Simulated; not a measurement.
# Phonon-limited resistivity of TiSe2 (P-3m1)

Wanted: the electron–phonon coupling λ, α²F(ω) and the phonon-limited resistivity of TiSe2 (P-3m1), on meshes from cheap to dear.

Main program and level: unnamed code; DFT PBE, scalar-relativistic, plane waves, PAW.

### 1. The starting structure

It takes space group P-3m1 (No. 164, trigonal). Conventional cell: a = 3.536 Å, b = 3.536 Å, c = 6.004 Å, α = 90.00°, β = 90.00°, γ = 120.00°. Nearest to Ti lie 6 Se at 2.55 Å. Nearest to Se lie 3 Ti at 2.55 Å. Farther neighbours and most contacts between anions are not listed.

### 2. Relaxing cell and atoms

Lattice constant and positions set the bands and the force constants, so the cell is relaxed first.

Input file input.yaml:

```yaml
crystal:
  lattice:
    - [3.536, 0.0, 0.0]
    - [-1.768, 3.0622658278, 0.0]
    - [0.0, 0.0, 6.004]
  atoms:
    - { symbol: Ti, position: [0.0, 0.0, 0.0] }
    - { symbol: Se, position: [0.3333333333, 0.6666666667, 0.2552] }
    - { symbol: Se, position: [0.6666666667, 0.3333333333, 0.7448] }
kpoints:
  mp_grid: { grid: [9, 9, 6] }
hamiltonian:
  xc: pbe
scf:
  occupations: { method: gaussian, width: 0.1 }
output:
  forces: true
  stress: true
  eigenvalues: true
relax:
  adjacent_minimum: "off"
  f_tol: 0.005
  max_steps: 80
  cell: { stress_tol: 0.05 }
```

On the command line:

```
dft run input.yaml --threads 8 --pin off --max-ram 16384MiB --backend cpu --events-out ev --progress --plain --runs-dir out
```

Numbers of over 12 decimals in the logs are rounded to 6 here.

Log:

```text
Engine: dft, aarch64-unknown-linux-gnu
Pseudopotentials: kind: paw
Pseudopotential: Ti, paw, valence charge 12, recommended cutoff 420 eV (normal), Ti.paw
Pseudopotential: Se, paw, valence charge 16, recommended cutoff 420 eV (normal), Se.paw
Functional definition: PBE
  parameter kappa = 0.804
  parameter beta = 0.066725
  exchange = pbe_x(kappa = kappa, mu = beta*pi^2/3)
  correlation = pbe_c(beta = beta)
Crystal: 3 atoms, lattice volume = 65.012 Å³
Basis set: ecut = 420 eV, 1287 PW (Γ), exchange–correlation on 48×48×90 points (8 copies of the dense FFT grid, shifted against one another)
Bands: 27, of which v1, the nominal top of the filled ones, is band 22 counted from 1 (21 counted from 0)
Symmetry: 12 space group operations
Space group: P-3m1 (ITA 164), of the structure as read, at distance tolerance 4.0e-5 Å
k-points: 62 of 486
Non-local potential: Ti, projectors of the file, l = 0: 3, l = 1: 2, l = 2: 3, l = 3: 1
Non-local potential: Se, projectors of the file, l = 0: 2, l = 1: 2, l = 2: 3, l = 3: 1
PAW form: soft (Blöchl's): semilocal exchange-correlation on the pseudo side does not see the compensation charge
PAW one-centre angular grid: Ti, 590 points (default); XC on 64 Gauss nodes
PAW one-centre angular grid: Se, 590 points (default); XC on 64 Gauss nodes
Initial density: superposition of atomic densities (neutral atoms: chi_scale 0, normalization atom), corrected by the library's trained network
Initial wavefunctions: pseudopotential atomic-orbital guess
Functional: x = pbe(κ = 0.804, μ = 0.219515), c = pbe(β = 0.066725)
SCF iter   1: F=—  HF=-13441.175726 eV  |F-HF|=—  |Δ(HF+E_count)|=         —  Δρ=2.52e-3  dr2=8.91e-3  ethr=1.77e-3  ⟨swp⟩=5.3  Hψ=6212  notcnv=0
preconditioner: auto → LDOS  [insulator: Δε(μ)=0.106 eV  Ē_g=7.189 eV  σ=0.100 eV  W_gap=0.51  n_scr=22 (ndim 8)  ℏωp=18.4 eV  f_vac=0.032  D(μ)=0.74/eV (n_scr^D=2)  ε∞_Penn≈7.6  β→1.0]
SCF iter   2: F=—  HF=-13441.179539 eV  |F-HF|=—  |Δ(HF+E_count)|=   3.81e-3  Δρ=4.92e-3  dr2=3.49e-2  ethr=2.02e-5  ⟨swp⟩=2.0  Hψ=2752  notcnv=0  defer=32
SCF iter   3: F=—  HF=-13441.175807 eV  |F-HF|=—  |Δ(HF+E_count)|=   3.73e-3  Δρ=4.81e-4  dr2=2.67e-4  ethr=2.02e-5  ⟨swp⟩=2.0  Hψ=2280  notcnv=0  defer=33
SCF iter   4: F=—  HF=-13441.175773 eV  |F-HF|=—  |Δ(HF+E_count)|=   3.40e-5  Δρ=3.65e-5  dr2=1.11e-6  ethr=6.06e-7  ⟨swp⟩=2.3  Hψ=2162  notcnv=0  defer=33
SCF iter   5: F=—  HF=-13441.175773 eV  |F-HF|=—  |Δ(HF+E_count)|=   3.84e-7  Δρ=1.46e-5  dr2=1.97e-7  ethr=2.53e-9  ⟨swp⟩=2.0  Hψ=2941  notcnv=0  defer=32
SCF iter   6: F=-13441.175772 eV  HF=-13441.175772 eV  |F-HF|=8.95e-9  |Δ(HF+E_count)|=   9.77e-8  Δρ=3.13e-6  dr2=8.35e-9  ethr=2.27e-10  ⟨swp⟩=6.1  Hψ=7164  notcnv=0
SCF 1 converged in 6 iterations: F = -13441.175772 eV  dr2 = 8.35e-9
  greatest PAW one-centre occupation: 1.000 electrons in one spin orbital (limit 2), on the Se atom at site 2 (counted from 0), in its partial waves of l = 2
relax step   1: F+E_penalty+E_count = -13441.17577244 eV  Δ(F+E_penalty+E_count) = +0.000e0 eV  max|allowed force component| = 7.107e-2 eV/Å  Δτ_max = 0.0000 Å  P = +1.457 GPa  Ω = 65.012 Å³  (6 SCF iters, dr2 threshold 1.00e-7 eV, accepted)
Crystal: 3 atoms, lattice volume = 68.974 Å³
Basis set: ecut = 420 eV, 1299 PW (Γ), exchange–correlation on 48×48×90 points (8 copies of the dense FFT grid, shifted against one another)
Initial density: handed on by an earlier stage of this run
Initial wavefunctions: those handed on with the density
iter 1 solved again at ethr=6.34e-4 eV; its pass at ethr=3.10e-3 eV (dr2=2.79e-1 eV) is discarded
SCF iter   1: F=—  HF=-13441.232704 eV  |F-HF|=—  |Δ(HF+E_count)|=         —  Δρ=1.17e-2  dr2=2.78e-1  ethr=6.34e-4  ⟨swp⟩=1.0  Hψ=8362  notcnv=0
preconditioner: auto → LDOS  [metal: Δε(μ)=0.081 eV  Ē_g=7.139 eV  σ=0.100 eV  W_gap=0.43  n_scr=22 (ndim 8)  ℏωp=17.9 eV  f_vac=0.087  D(μ)=0.60/eV (n_scr^D=2)  β→1.0]
SCF iter   2: F=—  HF=-13441.412611 eV  |F-HF|=—  |Δ(HF+E_count)|=   1.80e-1  Δρ=3.49e-2  dr2=2.22e0  ethr=6.32e-4  ⟨swp⟩=4.0  Hψ=3790  notcnv=0  recentre
SCF iter   3: F=—  HF=-13441.200265 eV  |F-HF|=—  |Δ(HF+E_count)|=   2.12e-1  Δρ=5.71e-3  dr2=5.16e-2  ethr=6.32e-4  ⟨swp⟩=3.0  Hψ=2809  notcnv=0  defer=12
SCF iter   4: F=—  HF=-13441.194541 eV  |F-HF|=—  |Δ(HF+E_count)|=   5.72e-3  Δρ=9.24e-4  dr2=7.30e-4  ethr=1.17e-4  ⟨swp⟩=1.9  Hψ=2008  notcnv=0  defer=14
SCF iter   5: F=—  HF=-13441.194593 eV  |F-HF|=—  |Δ(HF+E_count)|=   5.15e-5  Δρ=3.74e-4  dr2=1.55e-4  ethr=1.66e-6  ⟨swp⟩=2.0  Hψ=2695  notcnv=0  defer=14
SCF iter   6: F=—  HF=-13441.194565 eV  |F-HF|=—  |Δ(HF+E_count)|=   2.80e-5  Δρ=1.66e-4  dr2=3.42e-5  ethr=3.52e-7  ⟨swp⟩=2.1  Hψ=2224  notcnv=0  defer=14
SCF iter   7: F=-13441.194562 eV  HF=-13441.194562 eV  |F-HF|=1.17e-8  |Δ(HF+E_count)|=   2.94e-6  Δρ=1.06e-5  dr2=5.20e-8  ethr=6.82e-10  ⟨swp⟩=6.0  Hψ=8301  notcnv=0
SCF 2 converged in 7 iterations: F = -13441.194562 eV  dr2 = 5.20e-8
relax step   2: F+E_penalty+E_count = -13441.19456195 eV  Δ(F+E_penalty+E_count) = -1.879e-2 eV  max|allowed force component| = 9.682e-2 eV/Å  Δτ_max = 0.0701 Å  P = +0.165 GPa  Ω = 68.974 Å³  energy of the carried Pulay correction = -3.013e-4 eV  (7 SCF iters, dr2 threshold 3.00e-7 eV, accepted)
Crystal: 3 atoms, lattice volume = 70.116 Å³
Basis set: ecut = 420 eV, 1335 PW (Γ), exchange–correlation on 48×48×90 points (8 copies of the dense FFT grid, shifted against one another)
iter 1 solved again at ethr=1.51e-5 eV; its pass at ethr=3.10e-3 eV (dr2=6.62e-3 eV) is discarded
SCF iter   1: F=—  HF=-13441.203378 eV  |F-HF|=—  |Δ(HF+E_count)|=         —  Δρ=2.56e-3  dr2=6.28e-3  ethr=1.51e-5  ⟨swp⟩=2.0  Hψ=9230  notcnv=0
preconditioner: auto → LDOS  [metal: Δε(μ)=0.081 eV  Ē_g=7.018 eV  σ=0.100 eV  W_gap=0.43  n_scr=22 (ndim 8)  ℏωp=17.7 eV  f_vac=0.104  D(μ)=0.63/eV (n_scr^D=2)  β→1.0]
SCF iter   2: F=—  HF=-13441.205691 eV  |F-HF|=—  |Δ(HF+E_count)|=   2.31e-3  Δρ=3.20e-3  dr2=2.41e-2  ethr=1.43e-5  ⟨swp⟩=3.2  Hψ=3900  notcnv=0  recentre
SCF iter   3: F=—  HF=-13441.202770 eV  |F-HF|=—  |Δ(HF+E_count)|=   2.92e-3  Δρ=1.18e-3  dr2=1.83e-3  ethr=1.43e-5  ⟨swp⟩=2.0  Hψ=2261  notcnv=0
SCF iter   4: F=—  HF=-13441.202652 eV  |F-HF|=—  |Δ(HF+E_count)|=   1.18e-4  Δρ=2.02e-4  dr2=2.14e-5  ethr=4.16e-6  ⟨swp⟩=2.0  Hψ=1924  notcnv=0
SCF iter   5: F=—  HF=-13441.202650 eV  |F-HF|=—  |Δ(HF+E_count)|=   2.07e-6  Δρ=4.97e-5  dr2=9.99e-7  ethr=4.86e-8  ⟨swp⟩=2.2  Hψ=2864  notcnv=0
SCF iter   6: F=-13441.202650 eV  HF=-13441.202651 eV  |F-HF|=1.52e-8  |Δ(HF+E_count)|=   9.77e-7  Δρ=7.17e-6  dr2=3.65e-8  ethr=6.82e-10  ⟨swp⟩=6.2  Hψ=7769  notcnv=0
SCF 3 converged in 6 iterations: F = -13441.202650 eV  dr2 = 3.65e-8
relax step   3: F+E_penalty+E_count = -13441.20265050 eV  Δ(F+E_penalty+E_count) = -8.089e-3 eV  max|allowed force component| = 7.847e-2 eV/Å  Δτ_max = 0.0171 Å  P = -0.215 GPa  Ω = 70.116 Å³  energy of the carried Pulay correction = -3.850e-4 eV  (6 SCF iters, dr2 threshold 3.00e-7 eV, accepted)
[... from here on, the SCF cycles and remarks between the steps are left out ...]
relax step   4: F+E_penalty+E_count = -13441.20424174 eV  Δ(F+E_penalty+E_count) = -1.591e-3 eV  max|allowed force component| = 1.162e-3 eV/Å  Δτ_max = 0.0258 Å  P = +0.094 GPa  Ω = 71.030 Å³  energy of the carried Pulay correction = -4.509e-4 eV  (6 SCF iters, dr2 threshold 3.00e-7 eV, accepted)
relax step   5: F+E_penalty+E_count = -13441.20436790 eV  Δ(F+E_penalty+E_count) = -1.262e-4 eV  max|allowed force component| = 5.092e-3 eV/Å  Δτ_max = 0.0088 Å  P = +0.049 GPa  Ω = 71.496 Å³  energy of the carried Pulay correction = -4.841e-4 eV  (6 SCF iters, dr2 threshold 2.63e-8 eV, accepted)
relax step   6: F+E_penalty+E_count = -13441.20437076 eV  Δ(F+E_penalty+E_count) = -2.866e-6 eV  max|allowed force component| = 8.657e-4 eV/Å  Δτ_max = 0.0016 Å  P = -0.003 GPa  Ω = 71.623 Å³  energy of the carried Pulay correction = -4.931e-4 eV  (6 SCF iters, dr2 threshold 6.91e-9 eV, accepted)
relax step   7: F+E_penalty+E_count = -13441.20586573 eV  Δ(F+E_penalty+E_count) = -1.495e-3 eV  max|allowed force component| = 1.215e-3 eV/Å  Δτ_max = 0.0000 Å  P = +0.041 GPa  Ω = 71.623 Å³  stress off target by 1.06e-1 GPa  SCF on the basis re-selected at this cell (its energy is not comparable with the rows above)  (8 SCF iters)
relax step   8: F+E_penalty+E_count = -13441.20617798 eV  Δ(F+E_penalty+E_count) = -3.122e-4 eV  max|allowed force component| = 4.928e-4 eV/Å  Δτ_max = 0.0137 Å  P = +0.019 GPa  Ω = 72.333 Å³  energy of the carried Pulay correction = -5.434e-5 eV  (6 SCF iters, dr2 threshold 2.82e-8 eV, accepted)
relax step   9: F+E_penalty+E_count = -13441.20624733 eV  Δ(F+E_penalty+E_count) = -6.935e-5 eV  max|allowed force component| = 1.705e-3 eV/Å  Δτ_max = 0.0113 Å  P = +0.014 GPa  Ω = 72.922 Å³  energy of the carried Pulay correction = -1.050e-4 eV  (7 SCF iters, dr2 threshold 7.73e-9 eV, accepted)
relax step  10: F+E_penalty+E_count = -13441.20623859 eV  Δ(F+E_penalty+E_count) = +8.735e-6 eV  max|allowed force component| = 4.152e-4 eV/Å  Δτ_max = 0.0034 Å  P = +0.002 GPa  Ω = 73.109 Å³  energy of the carried Pulay correction = -1.223e-4 eV  (7 SCF iters, accepted)
iter 1 solved again at ethr=8.75e-8 eV; its pass at ethr=3.10e-3 eV (dr2=3.85e-5 eV) is discarded
SCF iter   1: F=—  HF=-13441.200937 eV  |F-HF|=—  |Δ(HF+E_count)|=         —  Δρ=5.24e-4  dr2=5.93e-6  ethr=8.75e-8  ⟨swp⟩=3.4  Hψ=10353  notcnv=0
preconditioner: auto → LDOS  [metal: Δε(μ)=0.061 eV  Ē_g=7.003 eV  σ=0.100 eV  W_gap=0.33  n_scr=22 (ndim 8)  ℏωp=17.4 eV  f_vac=0.152  D(μ)=0.69/eV (n_scr^D=2)  β→1.0]
SCF iter   2: F=—  HF=-13441.206341 eV  |F-HF|=—  |Δ(HF+E_count)|=   5.40e-3  Δρ=5.96e-5  dr2=1.24e-5  ethr=1.35e-8  ⟨swp⟩=3.0  Hψ=2364  notcnv=0
SCF iter   3: F=—  HF=-13441.206342 eV  |F-HF|=—  |Δ(HF+E_count)|=   9.61e-7  Δρ=5.91e-5  dr2=6.46e-6  ethr=1.35e-8  ⟨swp⟩=2.0  Hψ=2050  notcnv=0
SCF iter   4: F=—  HF=-13441.206339 eV  |F-HF|=—  |Δ(HF+E_count)|=   3.72e-6  Δρ=1.34e-5  dr2=4.45e-7  ethr=1.35e-8  ⟨swp⟩=1.0  Hψ=1676  notcnv=0
SCF iter   5: F=—  HF=-13441.206340 eV  |F-HF|=—  |Δ(HF+E_count)|=   1.10e-6  Δρ=4.96e-6  dr2=3.27e-8  ethr=1.01e-9  ⟨swp⟩=2.0  Hψ=2064  notcnv=0
SCF iter   6: F=—  HF=-13441.206340 eV  |F-HF|=—  |Δ(HF+E_count)|=   9.41e-8  Δρ=9.89e-7  dr2=1.16e-9  ethr=7.43e-11  ⟨swp⟩=2.0  Hψ=1864  notcnv=0
SCF iter   7: F=—  HF=-13441.206340 eV  |F-HF|=—  |Δ(HF+E_count)|=   4.34e-9  Δρ=1.90e-7  dr2=5.08e-11  ethr=2.64e-12  ⟨swp⟩=2.0  Hψ=2155  notcnv=0
SCF iter   8: F=-13441.206340 eV  HF=-13441.206340 eV  |F-HF|=1.82e-12  |Δ(HF+E_count)|=  4.37e-11  Δρ=1.19e-8  dr2=2.27e-13  ethr=1.00e-12  ⟨swp⟩=6.2  Hψ=6846  notcnv=0
SCF 11 converged in 8 iterations: F = -13441.206340 eV  dr2 = 2.27e-13
relax step  11: F+E_penalty+E_count = -13441.20633973 eV  Δ(F+E_penalty+E_count) = -1.011e-4 eV  max|allowed force component| = 3.759e-4 eV/Å  Δτ_max = 0.0000 Å  P = -0.002 GPa  Ω = 73.109 Å³  stress off target by 3.06e-3 GPa  SCF on the basis re-selected at this cell (its energy is not comparable with the rows above)  (8 SCF iters)
basis re-selected at this cell: Δ(F+E_penalty+E_count) = -1.011e-4 eV, ΔP = -0.004 GPa vs the last step (what re-selecting the basis moved, of the pressure what is left beyond the Pulay correction that the steps carried, after the strain that the cell walked since its last selection, with what the two solves' SCF thresholds leave and, on support functions, any second-order correction that the steps lacked; it is no m [...]
SCF converged after 8 iterations
Free energy (F): -13441.206340 eV
Harris-Foulkes:  -13441.206340 eV  (|F-HF|=1.82e-12)
Internal energy: -13441.202866 eV  (E = F + TS)
E sigma→0 (E₀):  -13441.204603 eV
Entropy (-TS):   -0.003474 eV (-1.158 meV/atom)
Fermi energy:    7.912678 eV
--- Per-component energies (eV) ---
  E_band       = -993.958168
  E_kinetic    = 508.379974
  E_local      = -6634.596873  (includes V_loc(G=0)·N_el)
  E_nonlocal   = -1185.221418
  E_hartree    = 3183.618972
  E_xc         = -306.502224
  E_vxc        = -319.061835  (∫ρ·V_xc dr)
  E_paw        = -4868.833594  (= ΣΔE_a)
  E_vpaw       = 269.305149  (= ΣTr[D̂ρ^β])
  E_aug_tail   = -0.001091  (compensation charges beyond the density's cutoff)
  E_ewald      = -4138.046610
  E_smearing   = -0.003474  (= −TS)
  E_closure    = -0.000000  (closes the sum)
  Σ components = -13441.206340   (vs F -13441.206340, Δ=0.00e0)
--- Forces (eV/Å), atoms counted from 1 ---
  atom   1  Ti    -0.00000000    -0.00000000     0.00000000
  atom   2  Se     0.00000000     0.00000000     0.00037591
  atom   3  Se    -0.00000000    -0.00000000    -0.00037591
  max |Σ_I F_I| component: 2.31e-18 eV/Å
--- Stress (GPa, compression-positive) ---
       -0.003060      -0.000000      -0.000000
       -0.000000      -0.003060      -0.000000
       -0.000000      -0.000000       0.001024
  P = ⅓ Tr σ = -0.0017 GPa (-0.017 kbar)
--- Band table (eV; the first three rows and the last of 62) ---
  k-point 0: bands = [... 18 lower, 5.7602, 7.3671, 8.4104, 8.4104, 8.4331, 8.4331, 8.6050, 11.3791, ... 1 higher]
  k-point 1: bands = [... 18 lower, 5.7630, 6.9606, 8.4089, 8.4089, 8.4207, 8.4207, 8.7702, 11.4006, ... 1 higher]
  k-point 2: bands = [... 18 lower, 5.7688, 6.2587, 8.3935, 8.3935, 8.4088, 8.4088, 8.9462, 11.4434, ... 1 higher]
  k-point 61: bands = [... 18 lower, 4.0966, 5.1848, 5.7812, 5.7812, 9.0670, 9.2934, 9.2934, 11.0549, ... 1 higher]
--- Relaxed structure (9 steps of the walk, 9 accepted, 2 SCFs on fresh bases) ---
  F+E_penalty+E_count = -13441.20633973 eV   max|allowed force component| = 3.759e-4 eV/Å   (the final SCF, on the basis selected at the relaxed cell)
  cell:  # Å, volume = 73.1089 Å³
    - [3.542703, 0, 5.5386080697829385e-17]
    - [-1.771352, 3.068071, -1.3846520174457357e-17]
    - [9.404356009863637e-17, 2.7148037369249174e-17, 6.726201]
  atoms:
    - { symbol: Ti, position: [0, 0, 1.9261864045933898e-19] }
    - { symbol: Se, position: [0.333333, 0.666667, 0.229906] }
    - { symbol: Se, position: [0.666667, 0.333333, 0.770094] }
```

Elapsed: 9.2 s, on 8 threads of Arm Neoverse V2, shared host; peak memory 0.51 GiB; 63 s of CPU time.

Relaxation path:

```csv
step,energy less that of the first step (eV),largest force component (eV/Å),pressure (GPa),volume (Å³)
1,0.0000,0.0711,1.46,65.01
2,-0.0188,0.0968,0.16,68.97
3,-0.0269,0.0785,-0.22,70.12
4,-0.0285,0.0012,0.09,71.03
5,-0.0286,0.0051,0.05,71.50
6,-0.0286,0.0009,0.00,71.62
7*,-0.0301,0.0012,0.04,71.62
8,-0.0304,0.0005,0.02,72.33
9,-0.0305,0.0017,0.01,72.92
10,-0.0305,0.0004,0.00,73.11
11*,-0.0306,0.0004,0.00,73.11
```

Relaxation steps marked * repeat the geometry before them on a plane-wave basis chosen anew for their cell, so energy and pressure can jump there.

Forces are held to the 12 operations that the run works with; a distortion that breaks them can't arise in this run.

```csv
cell as run,before,after,change
a (Å),3.536,3.543,+0.2 %
b (Å),3.536,3.543,+0.2 %
c (Å),6.004,6.726,+12.0 %
volume (Å³/atom),21.67,24.37,+12.5 %
```

The atoms that moved most (Å, as changes of fractional coordinates times the final cell):

```csv
atom,dx,dy,dz,length
Se2,0.000,0.000,-0.170,0.170
Se3,0.000,0.000,0.170,0.170
```

The relaxed structure:

```xyz
3
Lattice="3.5427 0.0000 0.0000 -1.7714 3.0681 0.0000 0.0000 0.0000 6.7262" Properties=species:S:1:pos:R:3 pbc="T T T"
Ti    0.0000    0.0000    0.0000
Se    0.0000    2.0454    1.5464
Se    1.7714    1.0227    5.1798
```

This step gave:

```
pressure          : -0.001698 GPa
volume per atom   : 24.37 Å³
metallic on mesh  : yes
gap on the k-mesh : 0 eV
```

The largest force is now 3.8e-4 eV/Å and the largest stress component 0.0031 GPa.

(Part 1 of 5 ends here.)

[Logs are printed without paths, hosts, clocks, repeated set-up lines and the standing remarks that a program may print on its own settings, such as how far it seeks lower states.]

[Hosts, paths, dates, database ids (printed as entryN), source tags and the programs' standing remarks are cut or masked in the printed files.]
